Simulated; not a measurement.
Consider AgBr (F-43m).

```xyz
2
Lattice="-3.1199 -3.1199 0.0000 -3.1199 0.0000 -3.1199 0.0000 -3.1199 -3.1199" Properties=species:S:1:pos:R:3 pbc="T T T"
Ag    0.0000    0.0000    0.0000
Br   -4.6798   -4.6798   -4.6798
```

The cell and positions are those that the Materials Project relaxed with its own functionals (PBE, PBE+U or r2SCAN), kept fixed. This is not the form that AgBr usually takes at ambient conditions. PAW set soft_2, made with PBE.

A constrained-RPA run (non-magnetic LDA; Ag d, bands v5 to v1, 6×6×6 mesh, medium accuracy) builds 5 functions on bands 2.5 eV wide, with 10.0 electrons in the window. The bare on-site interaction is 13.3 eV and the bare J 0.48 eV.

Estimate U, U′ and J.

On the Ag d shell, U = 4.18 eV (31 % of the bare value), U′ = 3.45 eV, J = 0.35 eV.

The parent state is non-magnetic and the interaction static (zero frequency); U depends on the window and the orbitals, so it belongs to this model alone.

Cost of the run (SCF and constrained RPA, LDA, AgBr, 2 atoms, k-mesh 6×6×6, cutoff 420 eV, screening k-mesh 6×6×6): 6.6 min of wall time on 4 threads of Arm Neoverse V1, shared host.

[Paths, hosts, dates, memory and timing lines, banners, echoed tables and standing remarks are left out of the program output.]

[Logs are printed without paths, hosts, clocks, repeated set-up lines and the standing remarks that a program may print on its own settings, such as how far it seeks lower states.]

[Runs of the session that timed out or met a known fault of the program may be left out.]

[Hosts, paths, dates, database ids (printed as entryN), source tags and the programs' standing remarks are cut or masked in the printed files.]
